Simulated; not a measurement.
# ZnO (P6_3mc): Al_Zn, q = +1, part 2 of 2

Wanted: the geometry of Al_Zn at charge +1 in ZnO (P6_3mc), and the states that it brings. We take a cell of 72 host atoms with 1 Zn taken out and 1 Al put in.

Plane-wave PAW DFT, r2SCAN; relaxation and single points of a defect supercell at fixed charge in a uniform background.

So far: The starting structure; Relaxation, r2SCAN.

### 3. Single point

Level of this step: plane-wave PAW DFT, r2SCAN; single point of a charged defect supercell on the structure relaxed with r2SCAN; PAW set soft_1.

Defect states can disperse in a cell of this size, so the energy is taken again at a 2×2×2 shifted mesh, on the relaxed structure. This run also reports how far each state near the gap is spread.

The sampling is now a 2×2×2 shifted mesh.

File qp1.point/input.yaml:

```yaml
crystal:
  checkpoint: "../qp1.relax.run"
  host: checkpoint
total_charge: 1
basis:
  ecutwfc: 500
  xc_grid: 2
hamiltonian:
  xc: r2scan
  pseudopotentials: { kind: paw, paw: { folder: soft_1 } }
kpoints:
  mp_grid: { grid: [2, 2, 2], shift: [0.5, 0.5, 0.5] }
scf:
  occupations: { method: fermi_dirac, width: 0.01 }
  max_iter: 80
output:
  forces: true
  eigenvalues: true
  charged_corrections:
    epsilon: [5.3, 5.3, 5.34]
    static_epsilon: [10.07, 10.07, 10.93]
    defect_position: [0.444444, 0.555556, 0.500209]
  eigenstates: { localisation: true }
  populations: true
  band_densities: [{ bands: [v1, v1] }, { bands: [c1, c1] }]
  write_density: true
  write_potential: true
  volumetric_format: npy
checkpoint:
  read: "../qp1.relax.run"
  write: "../qp1.point.run"
  compress: false
  write_wavefunctions: false
  write_every: 100000
```

On the command line:

```console
> dft run input.yaml --threads 4 --pin off --max-ram 15073MiB --backend cpu --events-out ev --progress --plain --runs-dir out
```

Numbers of over 12 decimals in the logs are rounded to 6 here.

The program printed:

```text
[...]
crystal.checkpoint: the structure is that of <dir>, a `relax` run, at its step 6: its result, under r2scan at a charge of 1 e; 72 atoms read, 0 with a starting moment; crystal.structure_sha256 for this input is
[...]
Crystal: 72 atoms, lattice volume = 850.248 Å³
Basis set: ecut = 500 eV, 21561 PW (Γ), exchange–correlation on 144×144×160 points (8 copies of the dense FFT grid, shifted against one another)
Bands: 391, of which v1, the nominal top of the filled ones, is band 319 counted from 1 (318 counted from 0)
Symmetry: 1 space group operations
[...]
k-points: 4 of 8 (time reversal used)
[...]
Stability of the state it starts from, as read at its close in the unpolarized treatment: not read negative (Ritz values of 1 − χ₀K, real part plus size of imaginary part, from 0.96 to 1.1, by its mixing steps under no symmetry)
[...]
SCF iter   7: F=-137444.315396 eV  HF=-137444.315396 eV  |F-HF|=4.91e-8  |Δ(HF+E_count)|=   1.07e-8  Δρ=3.39e-6  dr2=7.24e-8  dr2_τ=5.74e-9  ethr=1.57e-11  ⟨swp⟩=6.5  Hψ=10158  notcnv=0
SCF 1 converged in 7 iterations: F = -137444.315396 eV  dr2 = 7.24e-8
[...]
SCF converged after 7 iterations
Free energy (F): -137444.315396 eV
[...]
Internal energy: -137444.315396 eV  (E = F + TS)
E sigma→0 (E₀):  -137444.315396 eV
Fermi energy:    7.830259 eV
[...]
--- Forces (eV/Å), atoms counted from 1 ---
  atom   1  Zn    -0.00938120     0.00724691     0.00816964
  atom   2  Zn     0.00930984    -0.00550671     0.00844159
  [... 6 atoms left out ...]
  atom   9  Zn    -0.00742436     0.00728599     0.00343334
  [... 1 atom left out ...]
  atom  11  O      0.01953523    -0.01374965     0.00642076
  [... 1 atom left out ...]
  atom  13  Zn    -0.01265272     0.00570980     0.00894234
  [... 21 atoms left out ...]
  atom  35  O     -0.02172126     0.00699842     0.00047429
  [... 1 atom left out ...]
  atom  37  Zn    -0.00699108     0.00534678     0.00542514
  atom  38  Al    -0.01115624     0.01156447    -0.01097702
  [... 1 atom left out ...]
  atom  40  O      0.00450564     0.00109340    -0.02042105
  atom  41  Zn    -0.00725893     0.00616771     0.00757676
  [... 1 atom left out ...]
  atom  43  O      0.01682281    -0.01271573     0.01334402
  [... 1 atom left out ...]
  atom  45  Zn    -0.01071519     0.00768566     0.00336607
  [... 27 atoms left out ...]
  max |Σ_I F_I| component: 1.85e-2 eV/Å
[...]
F Makov-Payne    = n/a  (the rows are of the electrons' constant alone; dft place-levels tells what screens the charge)
[...]
--- Band table (eV) ---
[...]
[... further k-points left out ...]
--- Löwdin populations: 72 sites ---
  site symbol       q [e]
     0     Zn     10.5136
     1     Zn     10.5165
  [... 6 atoms left out ...]
     8     Zn     10.5079
  [... 1 atom left out ...]
    10      O      7.1379
  [... 1 atom left out ...]
    12     Zn     10.5071
  [... 21 atoms left out ...]
    34      O      7.1380
  [... 1 atom left out ...]
    36     Zn     10.5073
    37     Al      1.8415
  [... 1 atom left out ...]
    39      O      7.1407
    40     Zn     10.5078
  [... 1 atom left out ...]
    42      O      7.1379
  [... 1 atom left out ...]
    44     Zn     10.5072
  [... 27 atoms left out ...]
  spilling = 0.009039 (of n_electrons = 638.000000)
--- Band densities, each state counted as filled ---
  window                                       electrons  max residual (eV)  cut levels
  bands: [v1, v1]                               2.000000             2.9e-9           0
  bands: [c1, c1]                               2.000000             2.7e-5           0
```

Run time: 2.9 min. Hardware: 4 threads of Arm Neoverse V2, shared host; peak memory 7.3 GiB.

In the SCF lines HF is the Harris–Foulkes energy and dr2 the Hartree energy of the density residual, in eV; the loop may stop once dr2 is under the threshold and the program's other checks hold. Hψ counts applications of the Hamiltonian.

Under r2SCAN at a 2×2×2 shifted mesh the largest force component on this structure is 0.02 eV/Å.

From eigenstates.tsv, first k-point; energies on the run's zero. The participation number counts the atoms that a state is spread over, of 72; bands count from 0.

```csv
spin,band,energy (eV),occupation,participation,largest share on,share
both,313,6.379,2.00,49.0,O4,0.05
both,314,6.429,2.00,50.0,O47,0.04
both,315,6.443,2.00,46.4,O63,0.04
both,316,6.468,2.00,49.7,O39,0.05
both,317,6.581,2.00,54.7,O24,0.03
both,318,6.671,2.00,50.5,O55,0.04
both,319,9.465,0.00,71.1,O51,0.02
both,320,10.326,0.00,58.8,Zn14,0.03
both,321,10.362,0.00,59.2,Zn37,0.02
both,322,10.632,0.00,70.2,O55,0.02
both,323,11.247,0.00,56.6,O16,0.03
```

Under r2SCAN at the first k-point of a 2×2×2 shifted mesh, the highest filled state is spread over 51 of 72 atoms, and the lowest empty one, 2.79 eV above it, is spread over 71 of 72 atoms.

Valence electrons by atom (Löwdin), nearest atoms first, with the excess over far atoms of the same element, which can also hold differences between inequivalent host sites (the log counts sites from 0):

```csv
atom,distance from the centre (Å),electrons,excess
Al38,0.01,1.842,-
O11,1.79,7.138,-0.170
O35,1.80,7.138,-0.170
O43,1.80,7.138,-0.170
O40,1.80,7.141,-0.168
Zn13,3.20,10.507,-0.009
Zn9,3.21,10.508,-0.008
Zn45,3.21,10.507,-0.009
```

Smooth density of the highest filled band in the ac plane at fractional y = 0.556, through the centre, with atoms of Zn and O and Al within 0.45 Å of it.

Values in units of 1e-2 Å⁻³, 13 rows by 16 columns, each cell a mean:
```
0.1 1.3 1.1 0.1 0.4 0.2 0.5 1.1 0.1 0.3 0.3 0.2 1.8 0.4 0.3 0.5
0.1 0.0 0.0 0.1 0.2 0.1 0.0 0.0 0.0 0.1 0.1 0.0 0.0 0.0 0.1 0.2
0.0 0.0 0.0 0.0 0.0 0.0 0.0 0.0 0.0 0.0 0.0 0.0 0.0 0.0 0.0 0.0
0.2 1.1 1.1 0.1 0.0 0.0 0.2 0.3 0.1 0.0 0.0 0.4 1.4 0.7 0.1 0.0
0.1 0.8 0.7 0.1 0.0 0.0 0.4 0.6 0.2 0.0 0.0 0.3 0.9 0.5 0.0 0.0
0.0 0.1 0.1 0.0 0.0 0.0 0.0 0.0 0.0 0.0 0.0 0.0 0.1 0.0 0.0 0.0
0.0 0.9 0.7 0.0 0.0 0.0 0.0 0.0 0.0 0.0 0.0 0.1 1.2 0.3 0.0 0.1
0.0 0.0 0.0 0.0 0.1 0.0 0.0 0.0 0.0 0.0 0.0 0.0 0.0 0.0 0.1 0.1
0.0 0.0 0.0 0.0 0.0 0.0 0.0 0.0 0.0 0.0 0.0 0.0 0.0 0.0 0.0 0.0
0.1 0.2 0.3 0.1 0.1 0.1 0.2 0.2 0.1 0.1 0.1 0.2 0.2 0.2 0.1 0.1
0.4 2.5 2.4 0.3 0.0 0.1 1.4 2.3 0.7 0.0 0.1 1.0 3.2 1.5 0.1 0.0
0.0 0.1 0.0 0.0 0.0 0.0 0.1 0.0 0.0 0.0 0.0 0.1 0.0 0.1 0.0 0.0
0.1 3.2 2.6 0.1 0.0 0.0 1.2 3.1 0.3 0.0 0.0 0.5 4.5 1.0 0.1 0.1
```
Columns run along a (9.7 Å), rows up along c (10.4 Å). Atoms in or near the plane, at fractional coordinates: Zn at (0.11, 0.00), O at (0.11, 0.19), Zn at (0.11, 0.50), O at (0.11, 0.69), Zn at (0.44, 0.00), O at (0.45, 0.19), Al at (0.44, 0.50), O at (0.45, 0.67), Zn at (0.78, 0.00), O at (0.78, 0.19), Zn at (0.78, 0.50), O at (0.78, 0.69).

Smooth density of the lowest empty band in the ac plane at fractional y = 0.556, through the centre, with atoms of Zn and O and Al within 0.45 Å of it.

Ten steps, logarithmic in the rise over the least value, from '0' (0.06 × 1e-2 Å⁻³) to '9' (3.14 × 1e-2 Å⁻³), each cell a mean:
```
123422100123422100223422100
133332000134432000133332000
234432101234443100234432100
333333333344444333333333333
432123455433234454432123444
313422455310002455313422454
148972244127860344148962244
059982233059982133159973233
126750233136751233126741233
321123333212212333321123333
442334433332123333443234433
334634322221023222335634322
234433101121122110234533100
134443001123332010144443100
234543211233432101244543211
334444333333333333444443333
432123454421123455432123454
313421454313421454313422454
148972243148972243158972244
059983133159983133159973233
125641233125641233125641233
321123343321123343321123333
442234433442234434443234433
335634322335634322335633322
```
Columns run along a (9.7 Å), rows up along c (10.4 Å). Atoms in or near the plane, at fractional coordinates: Zn at (0.11, 0.00), O at (0.11, 0.19), Zn at (0.11, 0.50), O at (0.11, 0.69), Zn at (0.44, 0.00), O at (0.45, 0.19), Al at (0.44, 0.50), O at (0.45, 0.67), Zn at (0.78, 0.00), O at (0.78, 0.19), Zn at (0.78, 0.50), O at (0.78, 0.69).

Valence density in the ac plane at fractional y = 0.556, through the centre, with atoms of Zn and O and Al within 0.45 Å of it. It is the smooth field of the valence electrons, not physical close to the nuclei.

Ten steps, logarithmic in the rise over the least value, from '_' (0 e/Å³) to '@' (29 e/Å³), each cell a mean:
```
..--##%%++::........--##%%++::........--##%%++::......
....::--::............::--::............::--::........
______________..________________..________________..__
______________________________________________________
______________________________________________________
....::--::........__....::..............::--::........
..--++**==::........::==++==::........--++**==::......
..==****++::..____..--****++::..____..==****++::..____
__::====--..______..--++**==::______..::====--..______
__..::::..__________..::--::..________..::::..________
__::++++--..__________________________::==++--..______
..==%%@@**::........__________........==%%@@**::..____
..--##%%++::....::....______..::::....--##%%++::......
....::--::......::....______....::......::--::........
______________....____________....________________..__
______________________________________________________
______________________________________________________
....::--::............----::............----::........
..--++**++::........--++**++::........--++**==::......
..--****++::..____..--****++::..____..==****++::..____
__::====--..________::====--..________::====--..______
__..::::..__________..::::..__________..::::..________
__::==++--..________::==++--..________::==++--..______
..==%%@@##::..____..==%%@@##::..____..==%%@@**::..____
```
Columns run along a (9.7 Å), rows up along c (10.4 Å). Atoms in or near the plane, at fractional coordinates: Zn at (0.11, 0.00), O at (0.11, 0.19), Zn at (0.11, 0.50), O at (0.11, 0.69), Zn at (0.44, 0.00), O at (0.45, 0.19), Al at (0.44, 0.50), O at (0.45, 0.67), Zn at (0.78, 0.00), O at (0.78, 0.19), Zn at (0.78, 0.50), O at (0.78, 0.69).

From the caveats of place-levels on the r2SCAN run of this state at a 2×2×2 shifted mesh, each cut to its opening words:

- charge +1: it parts from the run at its places by a charge that spreads by about 4 Å along one vector (1.5 Å or more is wide), by its potential at epsilon [5.3, 5.3, [...]

### 4. Results

```
charge                                                                 : +1
total moment                                                           : none, the run has no spin polarisation
energy gained in the first finished relaxation of this state as set up : 2.32 eV, from the randomly displaced start
largest displacement from the ideal sites                              : 0.18 Å
neighbours of Al38                                                     : O 1.80, O 1.80, O 1.80, O 1.80, Zn 3.20, Zn 3.20, Zn 3.21, Zn 3.21, Zn 3.21, Zn 3.22, O 3.23, Zn 3.24, Zn 3.24, Zn 3.24 Å
move of Al38 off its site                                              : 0.01 Å
highest filled state at the first k-point                              : spread over 51 of 72 atoms
lowest empty state at the first k-point                                : 2.79 eV above it, spread over 71 of 72 atoms
```

At charge +1 the cell relaxes by 2.32 eV from its start (a figure that depends in part on that start) in its first finished relaxation; after the last one (r2SCAN) atoms stand up to 0.18 Å from the ideal sites; at the first k-point the highest filled state is spread over 51 of 72 atoms and the lowest empty one lies 2.79 eV above it. place-levels (r2SCAN) holds charge +1 at 0 μB, and puts (+1/0) at 1.25 eV (with band filling) above the valence top, with a gap of 1.23 eV. The energy fell by 2.319 eV from the randomly displaced start; against the sites as typed, O11 ends farthest off, by 0.18 Å, once the mean shift is taken out. Against a neutral run at the same places, place-levels reads the difference in charge as wide (3.96 Å where it is widest against the cell, wide from 1.46 Å); the carrier so read can be that of either run. What this leaves open: r2SCAN makes the gap too small and tends to spread out bound carriers.

[Logs are printed without paths, hosts, clocks, repeated set-up lines and the standing remarks that a program may print on its own settings, such as how far it seeks lower states.]

[Hosts, paths, dates, database ids (printed as entryN), source tags and the programs' standing remarks are cut or masked in the printed files.]

[A defect's name tells the site on which it was built; relaxed atoms can leave that site.]

[For some hosts the program warned that the k-mesh of the response run may be too coarse for force constants and the static dielectric constant; such warnings are not shown here.]
